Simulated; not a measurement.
**Optical response of a layer of Bi2Se2S (model structure)**

A sheet has no bulk dielectric constant, so the results for Bi2Se2S (model structure) are given per area. The cell was made here by substitution or stacking, whether or not such a phase is known.

Method: DFT, PBE, plane-wave PAW, default files, scalar-relativistic, independent-particle optical response without local fields.

Most raw output is cut from this account.

## 1. Set-up

The cell holds 5 atoms: 2 Bi, 2 Se and 1 S. Its edges and angles: a = 4.110 Å, b = 4.110 Å, c = 37.740 Å, α = 90.0°, β = 90.0°, γ = 60.0°. All Te replaced by Se in a single layer of Bi2Te2S. Vacuum lies along c. The height across the vacuum is the one that the program set for its solve, not the one typed.

Structure file:

```cif
data_structure
_symmetry_space_group_name_H-M 'P 1'
_symmetry_Int_Tables_number 1
_cell_length_a 4.1102
_cell_length_b 4.1102
_cell_length_c 37.7402
_cell_angle_alpha 90.000
_cell_angle_beta 90.000
_cell_angle_gamma 60.000
_cell_volume 552.16
loop_
_atom_site_label
_atom_site_type_symbol
_atom_site_fract_x
_atom_site_fract_y
_atom_site_fract_z
_atom_site_occupancy
Bi1 Bi 0.66667 0.66667 0.35660 1
Bi2 Bi 0.33333 0.33333 0.24955 1
Se3 Se 0.00000 0.00000 0.30161 1
Se4 Se 0.33333 0.33333 0.40130 1
S5 S 0.66667 0.66667 0.21662 1
```

## 2. Relaxation

Spectra hang on bond lengths, so the cell is first brought to its minimum.

This step: DFT, PBE, plane-wave PAW, default files, scalar-relativistic, relaxation.

File input.yaml:

```yaml
crystal:
  lattice:
    - [4.11021548, 0.0, 0.0]
    - [2.05510774, 3.55955102, 0.0]
    - [0.0, 0.0, 23.32046543]
  atoms:
    - { symbol: Bi, position: [0.66666667, 0.66666667, 0.57708909] }
    - { symbol: Bi, position: [0.33333333, 0.33333333, 0.40385224] }
    - { symbol: Se, position: [0.0, 0.0, 0.48810019] }
    - { symbol: Se, position: [0.33333333, 0.33333333, 0.64944215] }
    - { symbol: S, position: [0.66666667, 0.66666667, 0.35055785] }
  periodic: [true, true, false]
kpoints:
  mp_grid: { grid: [8, 8, 1] }
scf:
  occupations: { method: fermi_dirac, width: 0.05 }
hamiltonian:
  xc: pbe
  pseudopotentials: { kind: paw }
output:
  forces: true
  stress: true
relax:
  f_tol: 0.02
  max_steps: 50
  cell: {}
```

The run is started by

```console
dft run input.yaml --threads 4 --pin off --max-ram 8192MiB --backend cpu --events-out ev --progress --plain --runs-dir out
```

It took 28 s on 4 threads of Intel Xeon Platinum 8375C at 2.90GHz (Ice Lake), shared host; peak memory 1 GiB; 1.7 min of CPU time.

With the open boundary the program solves in a cell lengthened to 37.7 Å along the normal; volumes below are of that cell.

Relaxation path:

```csv
step,energy less that of the first step (eV),largest force component (eV/Å),volume (Å³)
1,0.0000,0.9064,552.16
2,0.0520,1.2006,560.94
3,-0.1169,0.0750,559.76
4,-0.1178,0.0140,561.36
5*,-0.1181,0.0140,561.36
```

Relaxation steps marked * repeat the geometry before them on a plane-wave basis chosen anew for their cell, so energy and pressure can jump there. Relaxation step 2 was tried and not accepted.

The run keeps the 6 symmetry operations that it works with, so distortions that break them were not tested.

```csv
cell as run,before,after,change
a (Å),4.110,4.144,+0.8 %
b (Å),4.110,4.144,+0.8 %
```

The atoms that moved most (Å, along periodic axes as changes of fractional coordinates times the final cell, across vacuum about the mean position):

```csv
atom,dx,dy,dz,length
Se4,0.000,0.000,-0.113,0.113
Se3,0.000,0.000,0.094,0.094
Bi2,0.000,0.000,0.083,0.083
S5,0.000,0.000,-0.053,0.053
Bi1,0.000,0.000,-0.011,0.011
```

Final coordinates:

```xyz
5
Lattice="4.1443 0.0000 0.0000 2.0722 3.5891 0.0000 0.0000 0.0000 37.7402" Properties=species:S:1:pos:R:3
Bi    4.1443    2.3927   13.4471
Bi    2.0722    1.1964    9.5013
Se    0.0000    0.0000   11.4763
Se    2.0722    1.1964   15.0319
S     4.1443    2.3927    8.1227
```

The relaxation ends with a largest force component of 0.014 eV/Å.

## 3. Ground state and bands

First the ground state: is it a metal or has it a gap?

This step: DFT, PBE, plane-wave PAW, default files, scalar-relativistic, ground state.

File input.yaml:

```yaml
crystal:
  lattice:
    - [4.1443287752, 0.0, 0.0]
    - [2.0721643876, 3.589094001, 0.0]
    - [0.0, 0.0, 37.7402419714]
  atoms:
    - { symbol: Bi, position: [0.6666666667, 0.6666666667, 0.3563072874] }
    - { symbol: Bi, position: [0.3333333333, 0.3333333333, 0.2517539912] }
    - { symbol: Se, position: [0.0, 0.0, 0.3040853255] }
    - { symbol: Se, position: [0.3333333333, 0.3333333333, 0.3982990085] }
    - { symbol: S, position: [0.6666666667, 0.6666666667, 0.2152255121] }
  periodic: [true, true, false]
kpoints:
  mp_grid: { grid: [8, 8, 1] }
  band_path:
    path:
      - [0.0, 0.0, 0.0]
      - [0.0, -0.5, 0.0]
      - [0.33333333, -0.33333333, 0.0]
      - [0.0, 0.0, 0.0]
    npoints: 20
scf:
  occupations: { method: fermi_dirac, width: 0.05 }
  n_extra_bands: 9
hamiltonian:
  xc: pbe
  pseudopotentials: { kind: paw }
output:
  forces: true
  stress: true
  populations: true
  write_bands: true
```

It took 20 s on 4 threads; peak memory 1.5 GiB; 74 s of CPU time.

This step gave:

- free energy: -36635.1543 eV
- Fermi energy: -5.653 eV
- gap by band count: 0.9867 eV
- electrons: 68
- symmetry operations: 6
- gap on the path: 0.9834 eV
- least direct gap on the path: 1.412 eV

There is a gap, 0.98 eV on the path, so no carriers' term is needed. The cell is left with forces up to 0.01 eV/Å after its relaxation.

The electronic bands at the labelled points (eV, zero at the Fermi level; v1 is the highest filled band, c1 the lowest empty one):

```csv
point,v4,v3,v2,v1,c1,c2,c3,c4
Γ,-1.21,-1.12,-1.12,-0.98,0.43,1.74,1.74,2.21
halfway,-1.62,-1.40,-1.14,-0.59,1.20,2.21,2.30,2.88
M,-2.16,-1.47,-1.29,-1.06,1.18,2.45,2.52,3.06
halfway,-2.59,-1.51,-1.12,-0.78,1.86,2.10,2.69,3.59
K,-2.67,-1.75,-0.88,-0.83,1.98,2.55,2.69,4.02
halfway,-2.05,-1.33,-0.79,-0.67,1.65,1.98,2.46,2.81
Γ,-1.21,-1.12,-1.12,-0.98,0.43,1.74,1.74,2.21
```

## 4. Spectrum

With the density converged, the vertical transitions are summed over the zone.

This step: DFT, PBE, plane-wave PAW, default files, scalar-relativistic, independent-particle optical response without local fields.

input.yaml, the sections that differ from step 3:

```yaml
kpoints:
  mp_grid: { grid: [8, 8, 1] }
scf:
  occupations: { method: fixed }
output:
  optics:
    e_range: [0, 20]
    de: 0.05
    sigma: 0.1
    nscf_kmesh: { grid: [12, 12, 1] }
    bands: { spectra_wanted_up_to: 20 }
# crystal, hamiltonian: as in step 3
```

Run time: 2.9 min. Hardware: 4 threads; peak memory 2.9 GiB; 11 min of CPU time.

Numbers from this step:

* static polarisability along x: 13.10 Å
* onset (0.5 % absorbance, or the direct gap if higher): 1.431 eV
* strongest absorbance peak: 2.496 eV
* peak absorbance: 37.09 %
* least direct gap on the mesh: 1.412 eV
* bands summed: 192
* spectra valid up to: 29.32 eV
* program's estimate of the k-sum error in Im epsilon: 0.04 %
* electrons in the f-sum: 44.82

The absorbance of the free sheet, E ∥ x or y by photon energy; read off at these points:

```csv
photon energy (eV),"absorbance of the free sheet, E ∥ x or y (%)"
1.00,0
1.50,1.76
2.00,13.9
2.50,37.1
3.00,27.9
3.50,21.8
4.00,21.3
4.50,9.26
5.00,6.44
5.50,6.24
6.00,10.2
6.10,11.1
6.50,9.23
7.00,9.81
7.50,16.4
7.60,18.1
8.00,13.3
8.50,11.2
9.00,10.2
9.50,9.08
10.00,7.85
10.50,8.08
11.00,8.36
11.50,8.76
12.00,7.07
12.50,6.79
13.00,5.40
13.50,4.38
14.00,4.95
14.50,5.30
15.00,4.43
15.50,3.56
16.00,4.25
16.50,4.65
17.00,2.86
17.50,2.51
18.00,2.40
18.50,2.45
19.00,1.91
19.50,1.67
20.00,1.58
```

Im polarisability per area, E ∥ x or y against photon energy; read off at these points:

```csv
photon energy (eV),"Im polarisability per area, E ∥ x or y (Å)"
1.0,0
1.5,1.90
2.0,13.1
2.5,41.2
3.0,21.4
3.5,12.9
4.0,10.9
4.5,3.60
5.0,2.17
5.5,1.90
6.0,2.99
6.5,2.46
7.0,2.45
7.5,4.15
8.0,3.04
8.5,2.34
9.0,1.99
9.5,1.66
10.0,1.34
10.5,1.32
11.0,1.31
11.5,1.32
12.0,1.000
12.5,0.919
13.0,0.692
13.5,0.534
14.0,0.586
14.5,0.608
15.0,0.486
15.5,0.375
16.0,0.437
16.5,0.466
17.0,0.272
17.5,0.232
18.0,0.215
18.5,0.213
19.0,0.161
19.5,0.137
20.0,0.126
```

The Re polarisability per area, E ∥ x or y by photon energy:

photon energy (eV), Re polarisability per area, E ∥ x or y (Å) and a bar from the least value:
```
      0.0       13.1 ##################
      0.5       13.6 ###################
      1.0       15.4 ####################
      1.5       22.6 ##########################
      2.0       28.6 ##############################
      2.5        8.9 ###############
      3.0      -11.7 
      3.5       -7.1 ###
      4.0       -7.1 ###
      4.5       -6.7 ####
      5.0       -4.0 ######
      5.5       -1.7 #######
      6.0       -1.2 ########
      6.5       -1.6 ########
      7.0       -0.6 ########
      7.5        0.4 #########
      8.0       -2.1 #######
      8.5       -2.0 #######
      9.0       -2.0 #######
      9.5       -2.0 #######
     10.0       -1.4 ########
     10.5       -1.5 ########
     11.0       -1.3 ########
     11.5       -1.3 ########
     12.0       -1.5 ########
     12.5       -1.3 ########
     13.0       -1.3 ########
     13.5       -1.1 ########
     14.0       -1.0 ########
     14.5       -0.9 ########
     15.0       -1.0 ########
     15.5       -0.9 ########
     16.0       -0.8 ########
     16.5       -0.9 ########
     17.0       -0.8 ########
     17.5       -0.7 ########
     18.0       -0.6 ########
     18.5       -0.6 ########
     19.0       -0.6 ########
     19.5       -0.5 ########
     20.0       -0.5 ########
```

The most distinct maxima of the absorbance of the free sheet, E ∥ x or y lie at 2.50 and 7.60 eV, the highest at 2.5 eV. 

## 5. Static response with local fields

Perturbation theory gives the static response with local fields and the functional's kernel, and it needs no empty bands.

This step: DFT, PBE, plane-wave PAW, default files, scalar-relativistic, static field response by perturbation theory with local fields.

Edit input.yaml of step 4 so:

```diff
@@ -19,8 +19,2 @@
   pseudopotentials: { kind: paw }
-output:
-  optics:
-    e_range: [0, 20]
-    de: 0.05
-    sigma: 0.1
-    nscf_kmesh: { grid: [12, 12, 1] }
-    bands: { spectra_wanted_up_to: 20 }
+dielectric: {}
```

Elapsed: 2 min, on 4 threads; peak memory 3 GiB; 7.2 min of CPU time.

This step gave:

```
static polarisability along x : 12.30 Å
```

Polarisability per area with local fields (Å):

```
12.30  0.00  0.00
 0.00 12.30  0.00
 0.00  0.00  0.69
```

Diagonal elements. Born, by row:

```csv
atom,Z*xx (e),Z*yy (e),Z*zz (e)
Bi1,6.012,6.012,0.241
Bi2,6.519,6.519,0.276
Se3,-4.291,-4.291,-0.289
Se4,-3.83,-3.83,-0.098
S5,-4.41,-4.41,-0.13
```

The principal values of the polarisability per area with local fields are 0.69, 12.30 and 12.30 Å.

## 6. Outcome

```json
{
  "gap on the path": "0.983 eV",
  "least direct gap on the path": "1.41 eV",
  "static polarisability along x": "13.1 Å",
  "onset (0.5 % absorbance, or the direct gap if higher)": "1.43 eV",
  "strongest absorbance peak": "2.50 eV",
  "peak absorbance": "37.1 %",
  "static polarisability along x (static response with local fields)": "12.3 Å"
}
```

At this level (PBE, independent particles) the Bi2Se2S sheet has a static in-plane polarisability of 13.10 Å (12.30 Å with local fields) and absorbs 23.8 % of green light at normal incidence. The gap is indirect (0.98 eV), so absorption without phonons can begin only at the direct gap of 1.41 eV. In the base run the highest peak of the absorbance is 37.1 % of normally incident light, at 2.50 eV (E ∥ x, up to 20 eV). With local fields and the functional's kernel the static response is 12.3 against 13.1 for independent particles (-6 %). In the base spectrum excitons and phonon-assisted transitions are missing, and so are local fields; PBE gaps are as a rule too small, which pulls the onset down and the polarisability up, while the missing spin-orbit coupling works the other way with such heavy atoms. In the base run ε includes the program's bounded estimate of what the bands above those summed add. Spin-orbit coupling is left out although heavy atoms are present. In the base run the cell is 37.7 Å high, and the in-plane polarisability is (ε − 1) times that height over 4π; a run in another cell uses its own height.

[Logs are printed without paths, hosts, clocks, repeated set-up lines and the standing remarks that a program may print on its own settings, such as how far it seeks lower states.]

[Hosts, paths, dates, database ids (printed as entryN), source tags and the programs' standing remarks are cut or masked in the printed files.]
